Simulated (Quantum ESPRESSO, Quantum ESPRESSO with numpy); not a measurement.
# CdF2: deformation potentials from strained cells, part 2 of 2

Aim: how do the band edges of CdF2 move and split under small strains? The cell was relaxed beforehand at this level; its volume lies 4.4 % under that of the starting entry.

Quantum ESPRESSO 7.5; DFT LDA, scalar-relativistic, plane waves, GBRV ultrasoft pseudopotentials.

So far. Step 6 (Ground state of the strained cell: uniform, -1 %): The run ends at a pressure of 4.20 GPa. Step 8 (Ground state of the strained cell: along z, +1 %): The run ends at a pressure of -1.16 GPa.

## Step 10: Ground state of the strained cell: along z, -1 %

The same strain reversed: the difference of the two runs gives the linear term.

The cell differs from the one that the last finished run ended in (a 3.772 → 3.734 Å, b 3.772 → 3.734 Å, α 60.2 → 59.8°, β 60.2 → 59.8°, γ 59.7 → 60.3°).

scf.in

```
&control
   calculation = 'scf'
   prefix = 'x'
   outdir = './tmp'
   pseudo_dir = './pseudo'
   tprnfor = .true.
   tstress = .true.
/
&system
   ibrav = 0
   nat = 3
   ntyp = 2
   ecutwfc = 45.0
   ecutrho = 270.0
   occupations = 'fixed'
   nbnd = 15
/
&electrons
   conv_thr = 1.0d-10
   mixing_beta = 0.7
   electron_maxstep = 100
/
ATOMIC_SPECIES
 Cd    112.4140  Cd.upf
 F      18.9984  F.upf
CELL_PARAMETERS angstrom
     0.000000000    2.653749197    2.627211705
     2.653749197    0.000000000    2.627211705
     2.653749197    2.653749197    0.000000000
ATOMIC_POSITIONS crystal
 Cd     0.000000000   0.000000000   0.000000000
 F      0.250000000   0.250000000   0.250000000
 F      0.750000000   0.750000000   0.750000000
K_POINTS automatic
 6 6 6 0 0 0
```

Started as:

```console
$ OMP_NUM_THREADS=1 mpirun -n 4 pw.x -nk 4 -in scf.in > scf.out
```

What it wrote:

```text
[banner, memory and clock lines left out]
Program PWSCF v.7.5

     Message from routine setup:
     using ibrav=0 with symmetry is DISCOURAGED, use correct ibrav instead

     G-vector sticks info

     bravais-lattice index     =            0
     lattice parameter (alat)  =       7.0567  a.u.
     unit-cell volume          =     249.7132 (a.u.)^3
     number of atoms/cell      =            3
     number of atomic types    =            2
     number of electrons       =        26.00
[...]
Total force =     0.000000     Total SCF correction =     0.000000

     Computing stress (Cartesian axis) and pressure

     negative rho (up, down):  2.071E-02 0.000E+00
          total   stress  (Ry/bohr**3)                   (kbar)     P=       13.84
   0.00006767  -0.00000000   0.00000000            9.95       -0.00        0.00
  -0.00000000   0.00006767   0.00000000           -0.00        9.95        0.00
  -0.00000000   0.00000000   0.00014689           -0.00        0.00       21.61

     XML data file, charge density, pseudopotentials, collected wavefunctions
[key lines of the parts left out:]
!    total energy              =    -211.79224872 Ry
convergence has been achieved in   9 iterations
```

The job ended after 3.1 s (4 MPI ranks of Arm Neoverse V2, shared host; peak memory 0.31 GiB; 12 s of CPU time).

The run ends at a pressure of 1.38 GPa.

## Step 11: Strained cell: along z, -1 %

bands.in

```
&control
  verbosity = 'high'
   calculation = 'bands'
   prefix = 'x'
   outdir = './tmp'
   pseudo_dir = './pseudo'
/
&system
  nbnd = 19
   ibrav = 0
   nat = 3
   ntyp = 2
   ecutwfc = 45.0
   ecutrho = 270.0
   occupations = 'fixed'
/
&electrons
  diago_full_acc = .true.
  diago_thr_init = 1.0d-9
   conv_thr = 1.0d-10
   mixing_beta = 0.7
   electron_maxstep = 100
/
ATOMIC_SPECIES
 Cd    112.4140  Cd.upf
 F      18.9984  F.upf
CELL_PARAMETERS angstrom
     0.000000000    2.653749197    2.627211705
     2.653749197    0.000000000    2.627211705
     2.653749197    2.653749197    0.000000000
ATOMIC_POSITIONS crystal
 Cd     0.000000000   0.000000000   0.000000000
 F      0.250000000   0.250000000   0.250000000
 F      0.750000000   0.750000000   0.750000000
K_POINTS crystal
 4
   0.000000000  0.000000000  0.000000000 1
  -0.250000309  0.500000000  0.249999691 1
   0.500000000 -0.250000309  0.249999691 1
  -0.250000309  0.249999691  0.500000000 1
```

Started as:

```console
$ OMP_NUM_THREADS=1 mpirun -n 4 pw.x -nk 4 -in bands.in > bands.out
```

What it wrote:

```text
[banner, memory and clock lines left out]
Program PWSCF v.7.5

     Atomic positions and unit cell read from directory:
     ./tmp/x.save/

     Message from routine setup:
     using ibrav=0 with symmetry is DISCOURAGED, use correct ibrav instead

     G-vector sticks info

     bravais-lattice index     =            0
     lattice parameter (alat)  =       7.0567  a.u.
     unit-cell volume          =     249.7132 (a.u.)^3
     number of atoms/cell      =            3
     number of atomic types    =            2
     number of electrons       =        26.00
[...]
17.6588  22.7042  25.0615

          k = 0.7036-0.3518 0.0000 (  1252 PWs)   bands (ev):

   -14.9622 -14.9333  -0.0910   0.2609   0.5270   0.6595   0.6658   1.5131
[...]
16.8870  21.4796  24.3826

          k =-0.3518 0.7036 0.0000 (  1252 PWs)   bands (ev):

[...]
16.8870  21.4796  24.3826

          k = 0.7036 0.0000-0.3553 (  1248 PWs)   bands (ev):

   -14.9487 -14.9487  -0.0858   0.2943   0.5011   0.6817   0.6817   1.4726
     2.4382   3.4519   3.4519   4.3398   5.1367  13.3780  16.3024  16.9080
    16.9080  21.5913  24.4926

     XML data file, pseudopotentials, collected wavefunctions
```

Wall time 1 s (4 MPI ranks); peak memory 0.31 GiB; 3.8 s of CPU time.

From the highest filled level of the list; bands 1 to 13 are filled. Levels at the listed points:

```csv
k1,k2,k3,band 11 (eV),band 12 (eV),band 13 (eV),band 14 (eV),band 15 (eV),band 16 (eV)
0,0,0,-0.4011,-0.3685,-0.3685,2.943,12.49,12.51
-0.25,0.5,0.25,-1.682,-0.7663,0,8.225,11.22,11.71
0.5,-0.25,0.25,-1.682,-0.7663,0,8.225,11.22,11.71
-0.25,0.25,0.5,-1.694,-0.8059,-0.009,8.232,11.16,11.76
```

## Step 12: Ground state of the strained cell: shear along [111], +1 %

A shear along [111] gives the trigonal potential and C44. The ions follow it, since the sublattices can shift against each other.

The cell differs from the one that the last finished run ended in (a 3.734 → 3.791 Å, b 3.734 → 3.791 Å, c 3.753 → 3.791 Å, α 59.8 → 58.7°, β 59.8 → 58.7°, γ 60.3 → 58.7°).

relax.in

```
&control
   calculation = 'relax'
   prefix = 'x'
   outdir = './tmp'
   pseudo_dir = './pseudo'
   tprnfor = .true.
   tstress = .true.
   forc_conv_thr = 1.5d-04
   etot_conv_thr = 1.0d-06
   nstep = 40
/
&system
   ibrav = 0
   nat = 3
   ntyp = 2
   ecutwfc = 45.0
   ecutrho = 270.0
   occupations = 'fixed'
   nbnd = 15
/
&electrons
   conv_thr = 1.0d-10
   mixing_beta = 0.7
   electron_maxstep = 100
/
&ions
/
ATOMIC_SPECIES
 Cd    112.4140  Cd.upf
 F      18.9984  F.upf
CELL_PARAMETERS angstrom
     0.053074984    2.680286689    2.680286689
     2.680286689    0.053074984    2.680286689
     2.680286689    2.680286689    0.053074984
ATOMIC_POSITIONS crystal
 Cd     0.000000000   0.000000000   0.000000000
 F      0.250000000   0.250000000   0.250000000
 F      0.750000000   0.750000000   0.750000000
K_POINTS automatic
 6 6 6 0 0 0
```

Started as:

```console
$ OMP_NUM_THREADS=1 mpirun -n 4 pw.x -nk 4 -in relax.in > relax.out
```

What it wrote:

```text
[banner, memory and clock lines left out]
Program PWSCF v.7.5

     Message from routine setup:
     using ibrav=0 with symmetry is DISCOURAGED, use correct ibrav instead

     G-vector sticks info

     bravais-lattice index     =            0
     lattice parameter (alat)  =       7.1637  a.u.
     unit-cell volume          =     252.1603 (a.u.)^3
     number of atoms/cell      =            3
     number of atomic types    =            2
     number of electrons       =        26.00
[...]
bfgs converged in   6 scf cycles and   5 bfgs steps
     (criteria: energy <  1.0E-06 Ry, force <  1.5E-04 Ry/Bohr)

     End of BFGS Geometry Optimization

     Final energy             =    -211.7921908113 Ry

     File ./tmp/x.bfgs deleted, as requested
Begin final coordinates

ATOMIC_POSITIONS (crystal)
[...]
F                0.2487949489        0.2487949489        0.2487949489
F                0.7512050511        0.7512050511        0.7512050511
End final coordinates

     XML data file, charge density, pseudopotentials, collected wavefunctions
[key lines of the parts left out:]
!    total energy              =    -211.79219081 Ry
convergence has been achieved in   6 iterations
```

Wall time 10 s (4 MPI ranks); peak memory 0.31 GiB.

The relaxation ends 0.3 meV an atom lower, with a largest force of 2.1e-5 eV/Å.

## Step 13: Strained cell: shear along [111], +1 %

bands.in, as its differences from that of step 11:

```diff
@@ -27,9 +27,9 @@
 CELL_PARAMETERS angstrom
-     0.000000000    2.653749197    2.627211705
-     2.653749197    0.000000000    2.627211705
-     2.653749197    2.653749197    0.000000000
+     0.053074984    2.680286689    2.680286689
+     2.680286689    0.053074984    2.680286689
+     2.680286689    2.680286689    0.053074984
 ATOMIC_POSITIONS crystal
  Cd     0.000000000   0.000000000   0.000000000
- F      0.250000000   0.250000000   0.250000000
- F      0.750000000   0.750000000   0.750000000
+ F      0.248794949   0.248794949   0.248794949
+ F      0.751205051   0.751205051   0.751205051
 K_POINTS crystal
```

Started as:

```console
$ OMP_NUM_THREADS=1 mpirun -n 4 pw.x -nk 4 -in bands.in > bands.out
```

What it wrote:

```text
[banner, memory and clock lines left out]
Program PWSCF v.7.5

     Atomic positions and unit cell read from directory:
     ./tmp/x.save/

     Message from routine setup:
     using ibrav=0 with symmetry is DISCOURAGED, use correct ibrav instead

     G-vector sticks info

     bravais-lattice index     =            0
     lattice parameter (alat)  =       7.1637  a.u.
     unit-cell volume          =     252.1603 (a.u.)^3
     number of atoms/cell      =            3
     number of atomic types    =            2
     number of electrons       =        26.00
[...]
17.6618  22.4738  24.9698

          k = 0.7179-0.3643-0.0035 (  1274 PWs)   bands (ev):

   -15.0556 -15.0410  -0.1943   0.1671   0.3725   0.5078   0.5651   1.3711
[...]
16.7050  21.2742  24.2097

          k =-0.3643 0.7179-0.0035 (  1274 PWs)   bands (ev):

[...]
16.7050  21.2742  24.2097

          k = 0.7179-0.0035-0.3643 (  1274 PWs)   bands (ev):

   -15.0556 -15.0410  -0.1943   0.1671   0.3725   0.5078   0.5651   1.3711
     2.2960   3.2940   3.3658   4.2449   4.9981  13.1483  16.1788  16.6282
    16.7050  21.2742  24.2097

     XML data file, pseudopotentials, collected wavefunctions
```

Elapsed: 1 s, on 4 MPI ranks; peak memory 0.31 GiB; 3.8 s of CPU time.

From the highest filled level of the list; bands 1 to 13 are filled. Levels at the listed points:

```csv
k1,k2,k3,band 11 (eV),band 12 (eV),band 13 (eV),band 14 (eV),band 15 (eV),band 16 (eV)
0,0,0,-0.4728,-0.3532,-0.3532,2.914,12.1,12.66
-0.25,0.5,0.25,-1.632,-0.7533,0,8.15,11.18,11.63
0.5,-0.25,0.25,-1.632,-0.7533,0,8.15,11.18,11.63
-0.25,0.25,0.5,-1.632,-0.7533,0,8.15,11.18,11.63
```

## Step 14: Ground state of the strained cell: shear along [111], -1 %

The same strain reversed: the difference of the two runs gives the linear term.

The cell differs from the one that the last finished run ended in (a 3.791 → 3.716 Å, b 3.791 → 3.716 Å, c 3.791 → 3.716 Å, α 58.7 → 61.3°, β 58.7 → 61.3°, γ 58.7 → 61.3°).

relax.in, as its differences from that of step 12:

```diff
@@ -31,5 +31,5 @@
 CELL_PARAMETERS angstrom
-     0.053074984    2.680286689    2.680286689
-     2.680286689    0.053074984    2.680286689
-     2.680286689    2.680286689    0.053074984
+    -0.053074984    2.627211705    2.627211705
+     2.627211705   -0.053074984    2.627211705
+     2.627211705    2.627211705   -0.053074984
 ATOMIC_POSITIONS crystal
```

Started as:

```console
$ OMP_NUM_THREADS=1 mpirun -n 4 pw.x -nk 4 -in relax.in > relax.out
```

What it wrote:

```text
[banner, memory and clock lines left out]
Program PWSCF v.7.5

     Message from routine setup:
     using ibrav=0 with symmetry is DISCOURAGED, use correct ibrav instead

     G-vector sticks info

     bravais-lattice index     =            0
     lattice parameter (alat)  =       7.0219  a.u.
     unit-cell volume          =     252.1593 (a.u.)^3
     number of atoms/cell      =            3
     number of atomic types    =            2
     number of electrons       =        26.00
[...]
bfgs converged in   6 scf cycles and   5 bfgs steps
     (criteria: energy <  1.0E-06 Ry, force <  1.5E-04 Ry/Bohr)

     End of BFGS Geometry Optimization

     Final energy             =    -211.7921741997 Ry

     File ./tmp/x.bfgs deleted, as requested
Begin final coordinates

ATOMIC_POSITIONS (crystal)
[...]
F                0.2515212135        0.2515212135        0.2515212135
F                0.7484787865        0.7484787865        0.7484787865
End final coordinates

     XML data file, charge density, pseudopotentials, collected wavefunctions
[key lines of the parts left out:]
!    total energy              =    -211.79217420 Ry
convergence has been achieved in   6 iterations
```

It took 12 s on 4 MPI ranks; peak memory 0.31 GiB; 46 s of CPU time.

The relaxation ends 0.5 meV an atom lower, with a largest force of 7.2e-5 eV/Å.

## Step 15: Strained cell: shear along [111], -1 %

bands.in, as its differences from that of step 13:

```diff
@@ -27,9 +27,9 @@
 CELL_PARAMETERS angstrom
-     0.053074984    2.680286689    2.680286689
-     2.680286689    0.053074984    2.680286689
-     2.680286689    2.680286689    0.053074984
+    -0.053074984    2.627211705    2.627211705
+     2.627211705   -0.053074984    2.627211705
+     2.627211705    2.627211705   -0.053074984
 ATOMIC_POSITIONS crystal
  Cd     0.000000000   0.000000000   0.000000000
- F      0.248794949   0.248794949   0.248794949
- F      0.751205051   0.751205051   0.751205051
+ F      0.251521214   0.251521214   0.251521214
+ F      0.748478786   0.748478786   0.748478786
 K_POINTS crystal
```

Started as:

```console
$ OMP_NUM_THREADS=1 mpirun -n 4 pw.x -nk 4 -in bands.in > bands.out
```

What it wrote:

```text
[banner, memory and clock lines left out]
Program PWSCF v.7.5

     Atomic positions and unit cell read from directory:
     ./tmp/x.save/

     Message from routine setup:
     using ibrav=0 with symmetry is DISCOURAGED, use correct ibrav instead

     G-vector sticks info

     bravais-lattice index     =            0
     lattice parameter (alat)  =       7.0219  a.u.
     unit-cell volume          =     252.1593 (a.u.)^3
     number of atoms/cell      =            3
     number of atomic types    =            2
     number of electrons       =        26.00
[...]
17.8624  22.4751  24.9694

          k = 0.6967-0.3431 0.0035 (  1276 PWs)   bands (ev):

   -15.0567 -15.0391  -0.1941   0.1674   0.3693   0.5191   0.5568   1.3711
[...]
16.7077  21.2733  24.2083

          k =-0.3431 0.6967 0.0035 (  1276 PWs)   bands (ev):

[...]
16.7077  21.2733  24.2083

          k = 0.6967 0.0035-0.3431 (  1276 PWs)   bands (ev):

   -15.0567 -15.0391  -0.1941   0.1674   0.3693   0.5191   0.5568   1.3711
     2.2960   3.2961   3.3637   4.2454   4.9984  13.1474  16.1792  16.6244
    16.7077  21.2733  24.2083

     XML data file, pseudopotentials, collected wavefunctions
```

Wall time 1.1 s (4 MPI ranks); peak memory 0.31 GiB; 3.9 s of CPU time.

From the highest filled level of the list; bands 1 to 13 are filled. Levels at the listed points:

```csv
k1,k2,k3,band 11 (eV),band 12 (eV),band 13 (eV),band 14 (eV),band 15 (eV),band 16 (eV)
0,0,0,-0.4299,-0.4299,-0.3214,2.914,12.28,12.28
-0.25,0.5,0.25,-1.635,-0.7529,0,8.149,11.18,11.63
0.5,-0.25,0.25,-1.635,-0.7529,0,8.149,11.18,11.63
-0.25,0.25,0.5,-1.635,-0.7529,0,8.149,11.18,11.63
```

## Step 16: Deformation potentials

Levels of different cells share no zero. Differences between bands need none; single edges are taken against the potential at the nuclei.

This step: DFT LDA, scalar-relativistic, plane waves, GBRV ultrasoft pseudopotentials (Quantum ESPRESSO with numpy post-processing).

Numbers from this step:

- bulk modulus: 127.6 GPa
- conduction volume potential: -4.605 eV, from the electrostatic potential at the nuclei
- valence volume potential: -1.12 eV, from the electrostatic potential at the nuclei
- C11: 203.9 GPa
- C12: 88.9 GPa
- C44: 25.9 GPa
- effective acoustic potentials: 4.61 eV, electrons, as the scattering model takes them: the volume part, with a shear part where a uniaxial potential or b and d were obtained; below cubic symmetry the r.m.s. over the strain directions that were run, each counted once
- volume deformation potential of the gap: -3.486 eV, dE_gap/dlnV
- pressure coefficient of the gap: 27.3 meV/GPa

Central differences at +-0.01; hydro per unit volume strain; trig: xy = yz = xz; mean over a degenerate set; potential at the nuclei: smooth potential under a Gaussian of 0.2 Å, mean over atoms; neither reference gives absolute potentials. Deformation, by row:

```csv
strain,band,point,kx (Å⁻¹),ky (Å⁻¹),kz (Å⁻¹),"dE/d(strain), from the electrostatic potential at the nuclei (eV)",the same from the deepest semicore band (eV),lowest branch less the mean (eV),highest branch less the mean (eV)
hydro,conduction,Γ,0,0,0,-4.605,-,-,-
hydro,valence,W,0,0.592,1.184,-1.12,-,-,-
zz,conduction,Γ,0,0,0,-4.604,-,-,-
zz,valence,W,0,0.592,1.184,-1.411,-,-,-
zz,valence,W,0,1.184,0.592,-0.542,-,-,-
trig,conduction,Γ,0,0,0,0.024,-,-,-
trig,valence,W,0,0.592,1.184,-0.009,-,-,-
```

One per cent more volume, by uniform scaling, moves the gap of 2.91 eV by -35 meV.

## Step 17: Summary of results

* bulk modulus: 127.6 GPa
* conduction volume potential: -4.605 eV, from the electrostatic potential at the nuclei
* valence volume potential: -1.12 eV, from the electrostatic potential at the nuclei
* C11: 203.9 GPa
* C12: 88.9 GPa
* C44: 25.9 GPa
* effective acoustic potentials: 4.61 eV, electrons, as the scattering model takes them: the volume part, with a shear part where a uniaxial potential or b and d were obtained; below cubic symmetry the r.m.s. over the strain directions that were run, each counted once
* volume deformation potential of the gap: -3.486 eV, dE_gap/dlnV
* pressure coefficient of the gap: 27.3 meV/GPa

**Reading.** The gap changes by -3.49 eV per unit of uniform volume strain, and by 27 meV per GPa of hydrostatic pressure. Uniform shrinking of the cell opens the gap. Differences between bands need no reference. Shifts of a single edge depend on the reference, and the one used here is not absolute. Spin–orbit coupling is left out, which can shift and split bands of the heavier elements.

[Launcher and loader lines and one remark on files are left out of these logs.]

[Logs are printed without paths, hosts, clocks, repeated set-up lines and the standing remarks that a program may print on its own settings, such as how far it seeks lower states.]

[Hosts, paths, dates, database ids (printed as entryN), source tags and the programs' standing remarks are cut or masked in the printed files.]
